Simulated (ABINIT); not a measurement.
Planning a run of ABINIT 10.8.3.22 (patched build) on BN (Qingsongite). The input:

```
acell 3*1.0 Angstrom
rprim 
  -0.000000000000 1.807500000000 1.807500000000
  1.807500000000 0.000000000000 1.807500000000
  1.807500000000 1.807500000000 -0.000000000000
ntypat 2
znucl 5 7
natom 2
typat 1 2
xred 
  0.000000000000 0.000000000000 0.000000000000
  0.250000000000 0.250000000000 0.250000000000
pp_dirpath "pseudos"
pseudos "B.upf, N.upf"
ecut 36
ngkpt 6 6 6
nshiftk 1
shiftk 0 0 0
kptopt 1
chksymbreak 0
istwfk *1
occopt 1
irdwfk 1
optdriver 3
nband 12
ecuteps 5.6
inclvkb 2
awtr 1
symchi 1
gwcomp 1
gwencomp 1.5
indata_prefix "in"
outdata_prefix "out"
tmpdata_prefix "tmp"
```

```sh
abinit run.abi > log
```

**Question.** Estimate wall time and host memory on 1 MPI rank of Arm Neoverse N1, shared host.

It took 18 s; on shared hardware allow 8.8 s to 35 s. Peak host memory was 0.09 GiB.

[Paths, hosts, dates, memory and timing lines, banners, echoed tables and standing remarks are left out of the program output.]

[Logs are printed without paths, hosts, clocks, repeated set-up lines and the standing remarks that a program may print on its own settings, such as how far it seeks lower states.]

[Runs of the session that timed out or met a known fault of the program may be left out.]

[Hosts, paths, dates, database ids (printed as entryN), source tags and the programs' standing remarks are cut or masked in the printed files.]

[G0W0 gaps are taken among the corrected bands and points alone; a level outside them can change the order at an edge.]

[Where the unnamed code stands beside ABINIT at settings called matched, ABINIT's density can come from a denser mesh and the files from another edition; pairs whose starting gaps differed by over 0.03 eV were left out, so agreement reads better than it is.]
